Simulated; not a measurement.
# CuBiPbS3 (Aikinite): a band-gap study from LDA to G0W0 at the band limit, part 2 of 3

The study climbs from cheap functionals to G0W0 on CuBiPbS3 (Aikinite) and then asks what each convergence step is worth.

Density functionals, hybrids, G0W0, plane waves, PAW. Known limits of the many-body steps: not at the basis limit; d shell near the gap, gap tends to lie low; no spin-orbit coupling; coarse k mesh.

So far. Step 5 (HSE06): The gap stands +0.85 eV against LDA. Step 6 (PBE0): The gap stands +1.48 eV against LDA.

In doubt: the program warns that the response may not be converged on this k-mesh (step 7), which bears on dielectric and field responses; one-shot GW on d or f shells is unsure (steps 8, 9, 10, 11), so the values of those runs are not to be relied on; masses and optical values from hybrid runs of this build are listed as unsure (step 11), which bears on the screening that GW takes from such a start.

### Step 7. Dielectric tensor

The response to a uniform field gives ε∞, a yardstick for the screening that GW builds on its mesh.

This step: dielectric response by perturbation theory, LDA, plane waves, PAW.

Input file input.yaml:

```yaml
crystal:
  lattice:
    - [11.638, 0.0, 0.0]
    - [0.0, 4.039, 0.0]
    - [0.0, 0.0, 11.319]
  atoms:
    - { symbol: Cu, position: [0.2338, 0.25, 0.2085] }
    - { symbol: Cu, position: [0.2662, 0.75, 0.7085] }
    - { symbol: Cu, position: [0.7338, 0.25, 0.2915] }
    - { symbol: Cu, position: [0.7662, 0.75, 0.7915] }
    - { symbol: Bi, position: [0.0189, 0.25, 0.6827] }
    - { symbol: Bi, position: [0.4811, 0.75, 0.1827] }
    - { symbol: Bi, position: [0.5189, 0.25, 0.8173] }
    - { symbol: Bi, position: [0.9811, 0.75, 0.3173] }
    - { symbol: Pb, position: [0.8329, 0.25, 0.0105] }
    - { symbol: Pb, position: [0.6671, 0.75, 0.5105] }
    - { symbol: Pb, position: [0.3329, 0.25, 0.4895] }
    - { symbol: Pb, position: [0.1671, 0.75, 0.9895] }
    - { symbol: S, position: [0.716, 0.25, 0.6986] }
    - { symbol: S, position: [0.784, 0.75, 0.1986] }
    - { symbol: S, position: [0.216, 0.25, 0.8014] }
    - { symbol: S, position: [0.284, 0.75, 0.3014] }
    - { symbol: S, position: [0.0467, 0.25, 0.14] }
    - { symbol: S, position: [0.4533, 0.75, 0.64] }
    - { symbol: S, position: [0.5467, 0.25, 0.36] }
    - { symbol: S, position: [0.9533, 0.75, 0.86] }
    - { symbol: S, position: [0.3775, 0.25, 0.0559] }
    - { symbol: S, position: [0.1225, 0.75, 0.5559] }
    - { symbol: S, position: [0.8775, 0.25, 0.4441] }
    - { symbol: S, position: [0.6225, 0.75, 0.9441] }
kpoints:
  mp_grid: { grid: [2, 6, 2] }
hamiltonian:
  xc: lda
scf:
  occupations: { method: fixed }
dielectric: {}
```

The run is started by

```bash
$ dft run input.yaml --threads 32 --pin off --max-ram 129024MiB --backend cuda --events-out ev --progress --plain --runs-dir out --devices 1 --max-vram 157GiB  # rebuilt from the run's record
```

Numbers of over 12 decimals in the logs are rounded to 6 here.

Output:

```text
GPUs: using 1 of 1 available (devices: 1).
[...]
Crystal: 24 atoms, lattice volume = 532.060 Å³
Basis set: ecut = 420 eV, 10407 PW (Γ), exchange–correlation on 160×60×160 points (8 copies of the dense FFT grid, shifted against one another)
Bands: 159, of which v1, the nominal top of the filled ones, is band 132 counted from 1 (131 counted from 0)
Symmetry: 8 space group operations
k-points: 16 of 24 (irreducible under 1 space group operation, time reversal used)
[...]
SCF iter   1: F=—  HF=-131419.215293 eV  |F-HF|=—  |Δ(HF+E_count)|=         —  Δρ=8.71e-3  dr2=3.65e-1  ethr=1.77e-3  ⟨swp⟩=4.9  Hψ=8128  notcnv=0  defer=371
[...]
SCF iter   2: F=—  HF=-131419.165787 eV  |F-HF|=—  |Δ(HF+E_count)|=   4.95e-2  Δρ=6.98e-3  dr2=2.16e-1  ethr=1.38e-4  ⟨swp⟩=2.0  Hψ=5019  notcnv=0  defer=389
[...]
SCF iter  12: F=-131419.117573 eV  HF=-131419.117573 eV  |F-HF|=0.00e0  |Δ(HF+E_count)|=  5.82e-11  Δρ=9.84e-8  dr2=6.62e-11  ethr=1.00e-12  ⟨swp⟩=10.6  Hψ=12504  notcnv=0
SCF 1 converged in 12 iterations: F = -131419.117573 eV  dr2 = 6.62e-11
[...]
the response reads at least the filled bands of the reference SCF and the lowest empty band at each k-point, and that SCF's band table does not vouch for those bands. The notice of the band table in this run's record says why
[...]
WARN: field response: inside a basis, on 6×14×6 points, no mesh in reach settles it: take ε∞, Z* and everything formed from them with what they may err, as stated (eps_inf_uncertainty, zstar_uncertainty_e), and compare with field_mesh: kpoints on a denser kpoints.mp_grid
SCF converged after 12 iterations
Free energy (F): -131419.117573 eV
[...]
Internal energy: -131419.117573 eV  (E = F + TS)
E sigma→0 (E₀):  -131419.117573 eV
Fermi energy:    9.023970 eV
[...]
--- Band table (eV; the first three rows and the last of 16) ---
[... rows of the band table ...]
--- Dielectric response (ions clamped): 3 representative field directions + reference, inside a basis on a mesh of 504 k-points (Σ response iterations 21) ---
  ε∞ (high-frequency dielectric tensor):
       15.629893     0.000000     0.000000
        0.000000    18.266400     0.000000
        0.000000     0.000000    17.508252
  Born effective charges Z* (e; rows j = field, columns β = displacement):
    site 0:
         1.30942    0.00000   -0.08437
         0.00000    1.08962    0.00000
         0.16082   -0.00000    0.42235
    site 1:
         1.30942    0.00000    0.08437
        -0.00000    1.08962    0.00000
[...]
site 2:
[...]
site 3:
[...]
site 4:
[...]
site 5:
[...]
site 6:
[...]
site 7:
[...]
site 20:
[...]
site 21:
[...]
site 22:
[...]
0.32290    0.00000   -3.81422
    site 23:
        -2.70864    0.00000   -0.55487
         0.00000   -4.63055    0.00000
        -0.32290    0.00000   -3.81422
  Z* charge neutrality: 1.269e-1 e pre-enforcement
  solved inside a basis spanned on kpoints, on 6×14×6 k-points, which do not settle them: ε∞ is read to err by 3.8e-1, Z* by 1.4e-1 e (field_mesh: kpoints solves on kpoints); Z* is corrected for what the basis lacks
```

The job ended after 28 s (1 × NVIDIA GB200 with 32 threads of Arm Neoverse V2, shared host; peak memory 18 GiB).

Numbers from this step:

```
stated error of ε∞ : 0.38
```

One over ε∞ averages 0.06, well under the quarter of exact exchange in PBE0, which by this rule of thumb may open the gap too far, though a start with so narrow a gap overstates ε∞.

High-frequency dielectric tensor:

```
15.63  0.00  0.00
 0.00 18.27  0.00
 0.00  0.00 17.51
```

### Step 8. G0W0, 2×4×2 mesh, 229 empty bands, screening to 33 eV

G0W0 replaces the xc potential by the self-energy, built once from these orbitals. Only a window of levels is corrected, while the sums run over the empty bands that the input names.

This step: G0W0 on LDA, plane waves, PAW.

Changes to input.yaml since step 7:

```diff
@@ -31,3 +31,3 @@
 kpoints:
-  mp_grid: { grid: [2, 6, 2] }
+  mp_grid: { grid: [2, 4, 2] }
 hamiltonian:
@@ -36,2 +36,7 @@
   occupations: { method: fixed }
-dielectric: {}
+gw:
+  n_empty_bands: 229
+  ecut_chi: 33
+  qp_bands: [v2, c2]
+  qp_kpoints: band_edges
+  screening: { model: contour_deformation }
```

Output:

```text
GPUs: using 1 of 1 available (devices: 1).
[...]
GPU FFT provider: cuFFT
GPU libraries: cuBLAS 13.8.1, cuFFT 12.4.0, cuSOLVER 12.3.2
[...]
Crystal: 24 atoms, lattice volume = 532.060 Å³
Basis set: ecut = 420 eV, 10407 PW (Γ)
Bands: 159, of which v1, the nominal top of the filled ones, is band 132 counted from 1 (131 counted from 0)
Symmetry: 8 space group operations
[...]
k-points: 12 of 16
[...]
1   134      9.7092   -10.6117    -2.5807   -13.9893  0.7769    10.5185    10.5062  root
[...]
11   131      8.2481   -30.6413     4.6437   -25.7443  0.6897     7.9921     7.9949  root
    11   132      8.2481   -30.6413     4.6437   -25.7443  0.6897     7.9921     7.9949  root
    11   133     10.5297   -10.4361    -2.9050   -14.1856  0.7697    11.3913    11.3742  root
    11   134     10.5297   -10.4361    -2.9050   -14.1856  0.7697    11.3913    11.3742  root
[key lines of the parts left out:]
SCF converged after 9 iterations
Free energy (F): -131419.119090 eV
Fermi energy:    9.023047 eV
```

Run time: 23 s. Hardware: 1 × NVIDIA GB200 with 32 threads; peak memory 2.7 GiB; 48 s of CPU time.

Numbers from this step:

| Quantity | Value |
| --- | --- |
| bands summed | 361 |
| RPA ε∞ on this mesh (eigenvalues) | 16.93, 17.87, 18.28 |
| plane waves in the screening matrix | 231 |
| G0W0 gap on the mesh | 1.449 eV |
| k of the valence top | 0, 0, -0.5 |
| k of the conduction bottom | 0, 0.25, 0 |
| starting gap on the mesh | 0.5953 eV |
| least direct G0W0 gap on the computed points | 1.557 eV |

The gap on the mesh goes from 0.60 eV to 1.45 eV, a correction of +0.85 eV. Between the two edge states, bare exchange in place of the xc potential would open the gap by 7.26 eV, and correlation takes back 6.41 eV.

### Step 9. G0W0, 2×4×2 mesh, 647 empty bands, screening to 66 eV

Another rung: the empty bands reach about as high as the screening cutoff, so the two stay in balance.

Changes to input.yaml since step 8:

```diff
@@ -37,4 +37,4 @@
 gw:
-  n_empty_bands: 229
-  ecut_chi: 33
+  n_empty_bands: 647
+  ecut_chi: 66
   qp_bands: [v2, c2]
```

Output:

```text
GPUs: using 1 of 1 available (devices: 1).
[...]
GPU FFT provider: cuFFT
GPU libraries: cuBLAS 13.8.1, cuFFT 12.4.0, cuSOLVER 12.3.2
[...]
Crystal: 24 atoms, lattice volume = 532.060 Å³
Basis set: ecut = 420 eV, 10407 PW (Γ)
Bands: 159, of which v1, the nominal top of the filled ones, is band 132 counted from 1 (131 counted from 0)
Symmetry: 8 space group operations
[...]
k-points: 12 of 16
[...]
1   134      9.7092   -10.6117    -2.8782   -13.9893  0.7707    10.2144    10.2086  root
[...]
11   131      8.2481   -30.6413     4.8545   -25.7443  0.6797     8.2056     8.2057  root
    11   132      8.2481   -30.6413     4.8545   -25.7443  0.6797     8.2056     8.2057  root
    11   133     10.5297   -10.4361    -3.2172   -14.1856  0.7634    11.0702    11.0621  root
    11   134     10.5297   -10.4361    -3.2172   -14.1856  0.7634    11.0702    11.0621  root
[key lines of the parts left out:]
SCF converged after 9 iterations
Free energy (F): -131419.119090 eV
Fermi energy:    9.023047 eV
```

It took 37 s on 1 × NVIDIA GB200 with 32 threads; peak memory 4.5 GiB.

This step gave:

```
bands summed                                 : 779
RPA ε∞ on this mesh (eigenvalues)            : 16.71, 17.57, 17.96
plane waves in the screening matrix          : 649
G0W0 gap on the mesh                         : 1.073 eV
k of the valence top                         : 0, 0, -0.5
k of the conduction bottom                   : 0, 0.25, 0
starting gap on the mesh                     : 0.5953 eV
least direct G0W0 gap on the computed points : 1.168 eV
```

Against the run with 2×4×2 mesh, 229 empty bands, screening to 33 eV, the gap moves by −0.38 eV.

### Step 10. G0W0, 2×4×2 mesh, 1393 empty bands, screening to 110 eV

Changes to input.yaml since step 9:

```diff
@@ -37,4 +37,4 @@
 gw:
-  n_empty_bands: 647
-  ecut_chi: 66
+  n_empty_bands: 1393
+  ecut_chi: 110.0
   qp_bands: [v2, c2]
```

Output:

```text
GPUs: using 1 of 1 available (devices: 1).
[...]
GPU FFT provider: cuFFT
GPU libraries: cuBLAS 13.8.1, cuFFT 12.4.0, cuSOLVER 12.3.2
[...]
Crystal: 24 atoms, lattice volume = 532.060 Å³
Basis set: ecut = 420 eV, 10407 PW (Γ)
Bands: 159, of which v1, the nominal top of the filled ones, is band 132 counted from 1 (131 counted from 0)
Symmetry: 8 space group operations
[...]
k-points: 12 of 16
[...]
GPU buffer pool allocated for 172800 grid points (all kernels)
[...]
SCF iter   1: F=—  HF=-131419.219345 eV  |F-HF|=—  |Δ(HF+E_count)|=         —  Δρ=8.74e-3  dr2=3.69e-1  ethr=1.77e-3  ⟨swp⟩=4.9  Hψ=6121  notcnv=0  defer=277
[...]
SCF iter   9: F=-131419.119090 eV  HF=-131419.119090 eV  |F-HF|=7.48e-8  |Δ(HF+E_count)|=   4.44e-8  Δρ=4.46e-6  dr2=9.41e-8  ethr=3.79e-11  ⟨swp⟩=11.5  Hψ=8638  notcnv=0
SCF 1 converged in 9 iterations: F = -131419.119090 eV  dr2 = 9.41e-8
[...]
G₀W₀ screening: q 1/12
[... further progress lines ...]
SCF converged after 9 iterations
Free energy (F): -131419.119090 eV
[...]
Internal energy: -131419.119090 eV  (E = F + TS)
E sigma→0 (E₀):  -131419.119090 eV
Fermi energy:    9.023047 eV
[...]
--- Band table (eV; the first three rows and the last of 12) ---
[... rows of the band table ...]
[...]
0   131      8.8182   -27.2123     3.5392   -23.6583  0.7034     8.8034     8.8034  root
     0   132      8.8243   -27.9216     3.8467   -24.0261  0.6970     8.7755     8.7756  root
     0   133      9.8570   -10.3726    -3.3322   -14.0490  0.7697    10.2036    10.2011  root
     0   134      9.9571   -14.3186    -2.3320   -16.9366  0.7531    10.2445    10.2432  root
     1   131      9.0230   -28.0931     3.7694   -24.2777  0.7022     8.9770     8.9771  root
     1   132      9.0230   -28.0931     3.7694   -24.2777  0.7022     8.9770     8.9771  root
     1   133      9.7092   -10.6117    -3.0826   -13.9893  0.7687    10.0059    10.0043  root
     1   134      9.7092   -10.6117    -3.0826   -13.9893  0.7687    10.0059    10.0043  root
     2   131      8.4743   -28.9390     4.2565   -24.6316  0.6887     8.4233     8.4235  root
     2   132      8.5812   -30.8076     4.6628   -26.1075  0.6848     8.5440     8.5440  root
     2   133      9.6183   -10.2362    -3.1457   -13.6845  0.7715     9.9227     9.9210  root
     2   134     10.3284   -11.2369    -3.2940   -14.9010  0.7635    10.7016    10.6985  root
     3   131      8.6104   -27.7984     3.8987   -23.8513  0.6962     8.5619     8.5620  root
     3   132      8.6104   -27.7984     3.8987   -23.8513  0.6962     8.5619     8.5620  root
     3   133     10.2762   -11.0576    -3.2204   -14.6090  0.7624    10.6096    10.6072  root
     3   134     10.2762   -11.0576    -3.2204   -14.6090  0.7624    10.6096    10.6072  root
     5   131      8.3134   -28.2564     4.2671   -23.9200  0.6865     8.2439     8.2440  root
     5   132      8.3134   -28.2564     4.2671   -23.9200  0.6865     8.2439     8.2440  root
     5   133     10.0193   -10.7597    -3.2481   -14.3479  0.7676    10.3617    10.3594  root
     5   134     10.0193   -10.7597    -3.2481   -14.3479  0.7676    10.3617    10.3594  root
     6   131      8.8656   -27.0944     3.5036   -23.5646  0.7031     8.8394     8.8394  root
     6   132      8.8656   -27.0944     3.5036   -23.5646  0.7031     8.8394     8.8394  root
     6   133     10.0928   -12.2111    -2.9307   -15.4900  0.7613    10.4436    10.4410  root
     6   134     10.0928   -12.2111    -2.9307   -15.4900  0.7613    10.4436    10.4410  root
[...]
9   131      8.5636   -27.4989     3.8626   -23.5805  0.6955     8.5077     8.5079  root
     9   132      8.5636   -27.4989     3.8626   -23.5805  0.6955     8.5077     8.5079  root
     9   133     10.6168   -10.3565    -3.4352   -14.1252  0.7603    10.9530    10.9504  root
     9   134     10.6168   -10.3565    -3.4352   -14.1252  0.7603    10.9530    10.9504  root
    11   131      8.2481   -30.6413     4.8482   -25.7443  0.6758     8.1992     8.1994  root
    11   132      8.2481   -30.6413     4.8482   -25.7443  0.6758     8.1992     8.1994  root
    11   133     10.5297   -10.4361    -3.4236   -14.1856  0.7610    10.8580    10.8556  root
    11   134     10.5297   -10.4361    -3.4236   -14.1856  0.7610    10.8580    10.8556  root
```

Run time: 94 s. Hardware: 1 × NVIDIA GB200 with 32 threads; peak memory 8.9 GiB; 4.7 min of CPU time.

This step gave:

```
bands summed                                 : 1525
RPA ε∞ on this mesh (eigenvalues)            : 16.67, 17.48, 17.88
plane waves in the screening matrix          : 1403
q-points in the mesh                         : 16
G0W0 gap on the mesh                         : 0.9439 eV
k of the valence top                         : 0, 0, -0.5
k of the conduction bottom                   : 0, 0.25, 0
starting gap on the mesh                     : 0.5953 eV
Z at the valence top                         : 0.7022
Z at the conduction bottom                   : 0.7715
least direct G0W0 gap on the computed points : 1.027 eV
```

Against the run with 2×4×2 mesh, 647 empty bands, screening to 66 eV, the gap moves by −0.13 eV.

Limits: finite bands, cutoff and mesh; model gap, bands may invert with spin-orbit coupling; d shell near the gap, gap tends to lie low; no spin-orbit coupling; coarse k mesh. v1 is the top filled band, c1 the lowest empty one. The levels before and after the correction (eV, zero at the valence-band top of each column):

```csv
,conduction bottom,valence top
Kohn-Sham,0.60,0.00
G0W0,0.94,0.00
```

```
                      level  occupation  energy (eV)
Kohn-Sham  (0 0 -0.5) v2-v1           2        0.000
Kohn-Sham  (0 0 -0.5) c1-c2           0        0.686
Kohn-Sham     (0 0.25 0) v2           2       -0.549
Kohn-Sham     (0 0.25 0) v1           2       -0.442
Kohn-Sham     (0 0.25 0) c1           0        0.595
Kohn-Sham     (0 0.25 0) c2           0        1.305
     G0W0  (0 0 -0.5) v2-v1           2        0.000
     G0W0  (0 0 -0.5) c1-c2           0        1.027
     G0W0     (0 0.25 0) v2           2       -0.554
     G0W0     (0 0.25 0) v1           2       -0.433
     G0W0     (0 0.25 0) c1           0        0.944
     G0W0     (0 0.25 0) c2           0        1.721
```

How the two edges are built up, in eV (the quasiparticle level is the starting level plus Σx plus Σc less Vxc):

```
       run               edge  start      Σx     Σc     Vxc     Z     QP
 361 bands        valence top   9.02  -28.09   3.74  -24.28  0.72   8.95
 361 bands  conduction bottom   9.62  -10.24  -2.67  -13.68  0.78  10.40
 779 bands        valence top   9.02  -28.09   3.83  -24.28  0.71   9.04
 779 bands  conduction bottom   9.62  -10.24  -2.95  -13.68  0.77  10.11
1525 bands        valence top   9.02  -28.09   3.77  -24.28  0.70   8.98
1525 bands  conduction bottom   9.62  -10.24  -3.15  -13.68  0.77   9.92
```

### Step 11. G0W0@HSE06, 2×4×2 mesh, 647 empty bands, screening to 66 eV

The same correction from a different start measures what one shot leaves open. Bands and cutoff differ from the step before, so it is read against an earlier run that matches them.

This step: G0W0 on HSE06, plane waves, PAW.

Changes to input.yaml since step 10:

```diff
@@ -33,3 +33,3 @@
 hamiltonian:
-  xc: lda
+  xc: hse06
 scf:
@@ -37,4 +37,4 @@
 gw:
-  n_empty_bands: 1393
-  ecut_chi: 110.0
+  n_empty_bands: 647
+  ecut_chi: 66
   qp_bands: [v2, c2]
```

Output:

```text
GPUs: using 1 of 1 available (devices: 1).
[...]
Crystal: 24 atoms, lattice volume = 532.060 Å³
Basis set: ecut = 420 eV, 10407 PW (Γ)
Bands: 159, of which v1, the nominal top of the filled ones, is band 132 counted from 1 (131 counted from 0)
Symmetry: 8 space group operations
[...]
k-points: 12 of 16
[...]
1   132      8.7223   -26.9680     3.4243   -23.9661  0.7521     9.1422     9.1447  root
     1   133     10.2420    -9.4967    -3.0249   -12.7193  0.8033    10.4400    10.4396  root
     1   134     10.2420    -9.4967    -3.0249   -12.7193  0.8033    10.4400    10.4396  root
[...]
11   131      7.8221   -27.2761     3.7960   -23.9127  0.7405     8.2515     8.2547  root
    11   132      7.8221   -27.2761     3.7960   -23.9127  0.7405     8.2515     8.2547  root
    11   133     11.1149    -9.7249    -3.1770   -13.1163  0.7966    11.3299    11.3294  root
    11   134     11.1149    -9.7249    -3.1770   -13.1163  0.7966    11.3299    11.3294  root
```

Elapsed: 2.1 min, on 1 × NVIDIA GB200 with 32 threads; peak memory 6.5 GiB; 8.3 min of CPU time.

This step gave:

```yaml
bands_summed: 779
rpa_eps_infinity_on_this_mesh_eigenvalues: 9.494, 10.57, 10.86
plane_waves_in_the_screening_matrix: 649
g0w0_gap_on_the_mesh: 1.195 eV
k_of_the_valence_top: 0, 0, -0.5
k_of_the_conduction_bottom: 0, 0.25, 0
starting_gap_on_the_mesh: 1.436 eV
least_direct_g0w0_gap_on_the_computed_points: 1.295 eV
```

Against the run with 2×4×2 mesh, 647 empty bands, screening to 66 eV on LDA, the gap moves by +0.12 eV, while the start moved by +0.84 eV.

[end of part 2 of 3]

[Paths, hosts, dates, memory and timing lines, banners, echoed tables and standing remarks are left out of the program output.]

[Logs are printed without paths, hosts, clocks, repeated set-up lines and the standing remarks that a program may print on its own settings, such as how far it seeks lower states.]

[Runs of the session that timed out or met a known fault of the program may be left out.]

[Cells called generated may have been cut or substituted from an entry of the Crystallography Open Database or the Materials Project.]

[Hosts, paths, dates, database ids (printed as entryN), source tags and the programs' standing remarks are cut or masked in the printed files.]
